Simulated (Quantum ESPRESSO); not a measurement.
# InP (F-43m): zone-centre phonons

Aim: the zone-centre modes of InP (F-43m).

Main program and level: Quantum ESPRESSO 7.5; DFT LDA, scalar-relativistic, plane waves, PseudoDojo norm-conserving pseudopotentials.

**What experiment says.**

For InP, zinc blende (B3) (undoped (001) wafer, vertical gradient freeze, not indented), “Effect of the Indentation Load on the Raman Spectra of the InP Crystal” (2022, pmc:9331096) gives, by confocal micro-Raman, 532 nm: Raman mode (TO) 306.9 ± 0.3 cm⁻¹ [TO mode is forbidden in backscattering from a (001) surface, so the line is weak].

This is a report of a sequence of runs, with most program output left out.

The database entry behind the starting cell differs from later determinations by our own check (0.1 to 0.3 % short, probably kX units), so it need not match the best structure at ambient conditions.

### 1. The structure

It takes space group F-43m (No. 216, cubic). The conventional cell has a = 5.861 Å, b = 5.861 Å, c = 5.861 Å, α = 90.00°, β = 90.00°, γ = 90.00°. Nearest to In lie 4 P at 2.54 Å. Nearest to P lie 4 In at 2.54 Å. Farther neighbours are not listed.

Coordinates:

```cif
data_structure
_symmetry_space_group_name_H-M 'F-43m'
_symmetry_Int_Tables_number 216
_cell_length_a 5.8610
_cell_length_b 5.8610
_cell_length_c 5.8610
_cell_angle_alpha 90.000
_cell_angle_beta 90.000
_cell_angle_gamma 90.000
_cell_volume 201.33
loop_
_atom_site_label
_atom_site_type_symbol
_atom_site_symmetry_multiplicity
_atom_site_Wyckoff_symbol
_atom_site_fract_x
_atom_site_fract_y
_atom_site_fract_z
_atom_site_occupancy
In1 In 4 a 0.00000 0.00000 0.00000 1
P1 P 4 d 0.25000 0.25000 0.75000 1
```

### 2. A first look

A cheap run with smearing and empty bands tells whether the crystal has a gap, which decides between fixed occupations and smearing later on.

probe.in

```
&control
   calculation = 'scf'
   prefix = 'x'
   outdir = './tmp'
   pseudo_dir = './pseudo'
   tprnfor = .true.
   tstress = .true.
   verbosity = 'high'
/
&system
   ibrav = 0
   nat = 2
   ntyp = 2
   ecutwfc = 77.0
   occupations = 'smearing'
   smearing = 'gaussian'
   degauss = 0.01
/
&electrons
   conv_thr = 1.0d-07
   mixing_beta = 0.7
   electron_maxstep = 100
/
ATOMIC_SPECIES
 In    114.8180  In.upf
 P      30.9738  P.upf
CELL_PARAMETERS angstrom
    -2.930500000    0.000000000    2.930500000
     0.000000000    2.930500000    2.930500000
    -2.930500000    2.930500000    0.000000000
ATOMIC_POSITIONS crystal
 In     0.000000000   0.000000000   0.000000000
 P      0.250000000   0.250000000   0.250000000
K_POINTS automatic
 6 6 6 0 0 0
```

Command:

```sh
OMP_NUM_THREADS=1 mpirun -n 4 pw.x -nk 4 -in probe.in > probe.out
```

Wall time 3.8 s (4 MPI ranks of Arm Neoverse V1, shared host); 15 s of CPU time.

This step gave:

| Item | Value |
| --- | --- |
| volume per atom | 25.17 Å³ |
| pressure | -1.392 GPa |
| gap on the k-mesh | 0.4829 eV |

A gap of 0.48 eV opens on this mesh, so the crystal is taken as an insulator; the start stands at -1.4 GPa.

### 3. Relaxing the cell and atoms

The relaxation runs at a cutoff a fifth above that of the response, since stress converges more slowly with the basis than frequencies do. Forces and stress are brought to rest with tight thresholds.

relax.in

```
&control
   calculation = 'vc-relax'
   prefix = 'x'
   outdir = './tmp'
   pseudo_dir = './pseudo'
   tprnfor = .true.
   tstress = .true.
   forc_conv_thr = 2.0d-05
   etot_conv_thr = 1.0d-07
   nstep = 40
/
&system
   ibrav = 0
   nat = 2
   ntyp = 2
   ecutwfc = 92
   occupations = 'fixed'
   nbnd = 11
/
&electrons
   conv_thr = 1.0d-11
   mixing_beta = 0.7
   electron_maxstep = 100
/
&ions
/
&cell
   press_conv_thr = 0.2
/
ATOMIC_SPECIES
 In    114.8180  In.upf
 P      30.9738  P.upf
CELL_PARAMETERS angstrom
    -2.930500000    0.000000000    2.930500000
     0.000000000    2.930500000    2.930500000
    -2.930500000    2.930500000    0.000000000
ATOMIC_POSITIONS crystal
 In     0.000000000   0.000000000   0.000000000
 P      0.250000000   0.250000000   0.250000000
K_POINTS automatic
 10 10 10 0 0 0
```

Command:

```sh
OMP_NUM_THREADS=1 mpirun -n 4 pw.x -nk 4 -in relax.in > relax.out
```

Run time: 63 s. Hardware: 4 MPI ranks.

The steps of the relaxation:

| step | energy less that of the first step (eV) | largest force (eV/Å) | pressure (GPa) | volume (Å³) |
| --- | --- | --- | --- | --- |
| 1 | 0.0000 | 0.0000 | -1.34 | 50.33 |
| 2 | -0.0024 | 0.0000 | -0.89 | 49.99 |
| 3 | -0.0041 | 0.0000 | -0.18 | 49.48 |
| 4 | -0.0042 | 0.0000 | 0.00 | 49.35 |
| 5 | -0.0042 | 0.0000 | 0.00 | 49.35 |
| 6 | -0.0042 | 0.0000 | 0.00 | 49.35 |

| conventional cell, symmetrised | before | after | change |
| --- | --- | --- | --- |
| a (Å) | 5.861 | 5.823 | -0.7 % |
| b (Å) | 5.861 | 5.823 | -0.7 % |
| c (Å) | 5.861 | 5.823 | -0.7 % |
| volume (Å³/atom) | 25.17 | 24.67 | -2.0 % |

Final coordinates:

```
In P
1.0
    -2.91127    0.00000    2.91127
     0.00000    2.91127    2.91127
    -2.91127    2.91127    0.00000
In P
1 1
Cartesian
  0.0000 0.0000 0.0000
  -1.4556 1.4556 1.4556
```

The last row of the table of steps is pw.x's closing run on a basis chosen anew for the final cell, so its energy can jump.

This step gave:

* volume per atom: 24.67 Å³
* pressure: 0.004 GPa
* gap on the k-mesh: 0.5949 eV

The volume changes by -2.0 % from the cell with which this run began.

### 4. Self-consistent run for the response

The response is built on this ground state, so it is converged far tighter than an energy would need. With a gap, occupations are fixed, which also allows the response to an electric field.

scf.in

```
&control
   calculation = 'scf'
   prefix = 'x'
   outdir = './tmp'
   pseudo_dir = './pseudo'
   tprnfor = .true.
   tstress = .true.
/
&system
   ibrav = 0
   nat = 2
   ntyp = 2
   ecutwfc = 77.0
   occupations = 'fixed'
   nbnd = 11
/
&electrons
   conv_thr = 1.0d-12
   mixing_beta = 0.7
   electron_maxstep = 100
/
ATOMIC_SPECIES
 In    114.8180  In.upf
 P      30.9738  P.upf
CELL_PARAMETERS angstrom
    -2.911268272    0.000000000    2.911268272
     0.000000000    2.911268272    2.911268272
    -2.911268272    2.911268272    0.000000000
ATOMIC_POSITIONS crystal
 In     0.000000000   0.000000000   0.000000000
 P      0.250000000   0.250000000   0.250000000
K_POINTS automatic
 12 12 12 0 0 0
```

Command:

```sh
OMP_NUM_THREADS=1 mpirun -n 4 pw.x -nk 4 -in scf.in > scf.out
```

Run time: 18 s. Hardware: 4 MPI ranks; 73 s of CPU time.

Read from the output:

| Item | Value |
| --- | --- |
| gap on the k-mesh | 0.5952 eV |

The cell stands at 0.004 GPa, close enough for phonons.

### 5. Zone-centre response

At q = 0 one unit cell holds all displacements; symmetry groups them into irreducible representations that are solved one by one. The response to a field gives ε∞ and the Born charges, which polar modes need.

ph.in

```
phonons
&inputph
   prefix = 'x'
   outdir = './tmp'
   fildyn = 'g.dyn'
   tr2_ph = 1.0d-18
   epsil = .true.
/
0.000000000000 0.000000000000 0.000000000000
```

Command:

```sh
OMP_NUM_THREADS=1 mpirun -n 4 ph.x -nk 4 -in ph.in > ph.out
```

It took 7.5 min on 4 MPI ranks.

This step gave:

| Item | Value |
| --- | --- |
| miss of the charge sum rule | 0.02249 e |
| largest acoustic frequency at the zone centre before the sum rule | 2.05 cm⁻¹ |
| highest optical zone-centre mode (no LO-TO term) | 304.2 cm⁻¹ |
| lowest optical zone-centre mode | 304.2 cm⁻¹ |
| mean high-frequency dielectric constant | 13.17 |
| largest Born charge in size (third of the trace) | 2.492 e |

Born charge (rows field, columns displacement), before the sum rule (e), principal values of the symmetric part by kind of site:

| atom | atoms with these values | low | middle | high | mean |
| --- | --- | --- | --- | --- | --- |
| In1 | 1 | 2.47 | 2.47 | 2.47 | 2.47 |
| P2 | 1 | -2.49 | -2.49 | -2.49 | -2.49 |

In full for P2:

```
-2.49  0.00  0.00
 0.00 -2.49  0.00
 0.00  0.00 -2.49
```

High-frequency dielectric tensor:

```
13.17  0.00  0.00
 0.00 13.17  0.00
 0.00  0.00 13.17
```

The acoustic modes at Γ come out as far as 2.0 cm⁻¹ from zero, where they should vanish, a small numerical error; the Born charges miss their sum rule by 0.022 e, which is fair.

### 6. Zone-centre analysis

A rigid shift of the crystal must cost nothing, but grids and finite bases break this; the acoustic sum rule is imposed before the matrix is diagonalised again. With Born charges the intensities follow, and the static dielectric tensor.

dynmat.in

```
&input
   fildyn = 'g.dyn'
   asr = 'simple'
   fileig = 'dynmat.eig'
   lperm = .true.
/
```

Command:

```sh
dynmat.x -in dynmat.in > dynmat.out
```

The job ended after 0.46 s (1 thread).

Read from the output:

```
mean static dielectric constant : 15.89
```

Unit eigenvectors of the mass-weighted matrix after the sum rule; no LO-TO term. Modes at Γ, with each element's share of the kinetic energy:

| mode | frequency (cm⁻¹) | symmetry | In % | P % |
| --- | --- | --- | --- | --- |
| 1 | 0.0 | acoustic | 79 | 21 |
| 2 | 0.0 | acoustic | 79 | 21 |
| 3 | 0.0 | acoustic | 79 | 21 |
| 4 | 304.2 | T2 | 21 | 79 |
| 5 | 304.2 | T2 | 21 | 79 |
| 6 | 304.2 | T2 | 21 | 79 |

Displacements in mode 6 (304.2 cm⁻¹), the largest set to 1:
```
In1 -0.27  0.00  0.00
P2   1.00  0.00  0.00
```

Degenerate modes summed, no LO-TO term. Infrared lines, with heights relative to the strongest:

| position (cm⁻¹) | lines merged | label | IR intensity, relative |
| --- | --- | --- | --- |
| 304 | 3 | T2 | 100 |

Static dielectric tensor (ions relaxed, fixed cell):

```
15.89  0.00  0.00
 0.00 15.89  0.00
 0.00  0.00 15.89
```

The rule moves no optical mode by more than 0.1 cm⁻¹.

### 7. The LO-TO splitting (1 0 0)

A longitudinal polar mode sets up a macroscopic field that stiffens it; the term hangs on the direction from which q goes to zero.

dynmat.in

```
&input
   fildyn = 'g.dyn'
   asr = 'simple'
   fileig = 'dynmat.eig'
   q(1) = 1.0
   q(2) = 0.0
   q(3) = 0.0
/
```

Command:

```sh
dynmat.x -in dynmat.in > dynmat.out
```

Elapsed: 0.45 s, on 1 thread.

Numbers from this step:

| Item | Value |
| --- | --- |
| highest mode moved by the LO-TO term | 334.1 cm⁻¹ |

Zone-centre frequencies as printed; negative means imaginary. Modes:

| mode | frequency (cm⁻¹) |
| --- | --- |
| 1 | 0 |
| 2 | 0 |
| 3 | 0 |
| 4 | 304.2 |
| 5 | 304.2 |
| 6 | 334.1 |

The field moves one mode, from 304 to 334 cm⁻¹; the others stay.

### 8. Outcome

```
space group after relaxation                                                            : F-43m
volume per atom                                                                         : 24.7 Å³
gap on the k-mesh                                                                       : 0.595 eV
highest optical zone-centre mode (no LO-TO term)                                        : 304.2 cm⁻¹
highest mode moved by the LO-TO term (probably not converged in the k mesh)             : 334.1 cm⁻¹
mean high-frequency dielectric constant (probably not converged in the k mesh)          : 13.2
largest Born charge in size (third of the trace) (probably not converged in the k mesh) : 2.49 e
mean static dielectric constant (probably not converged in the k mesh)                  : 15.9
imaginary optical modes at the zone centre (no q mesh in this session)                  : none
```

In words: At the LDA level the optical modes of InP (F-43m) at the zone centre (no LO-TO term) lie at 304 cm⁻¹. Along the directions run, the highest mode that the macroscopic field moves lies at 334 cm⁻¹. Lattice motion raises the mean dielectric constant from 13.17 to 15.89. ε∞, the Born charges and what follows from them are probably not converged in the k mesh. The Lyddane-Sachs-Teller relation holds: (ωLO/ωTO)² is 1.21 and ε₀/ε∞ is 1.21. These are harmonic frequencies at zero temperature: anharmonic shifts and linewidths and thermal expansion are left out.

Comparison with the measured values:

| quantity | measured | LDA PseudoDojo norm-conserving, Quantum ESPRESSO |
| --- | --- | --- |
| Raman mode, TO (cm⁻¹) | 306.9 | 304 (-0.9 %) |

Measured values from pmc:9331096 (2022).

**Verdict.** The Raman mode is off by -0.9 %: good agreement. The grades are ours: good and fair within 3 and 7 % for the Raman mode. Zero-point motion and thermal expansion are not in the computed Raman mode. Limits of convergence are named above.

[Host names and launcher messages were left out of these logs when they were recorded.]

[Logs are printed without paths, hosts, clocks, repeated set-up lines and the standing remarks that a program may print on its own settings, such as how far it seeks lower states.]

[Hosts, paths, dates, database ids (printed as entryN), source tags and the programs' standing remarks are cut or masked in the printed files.]
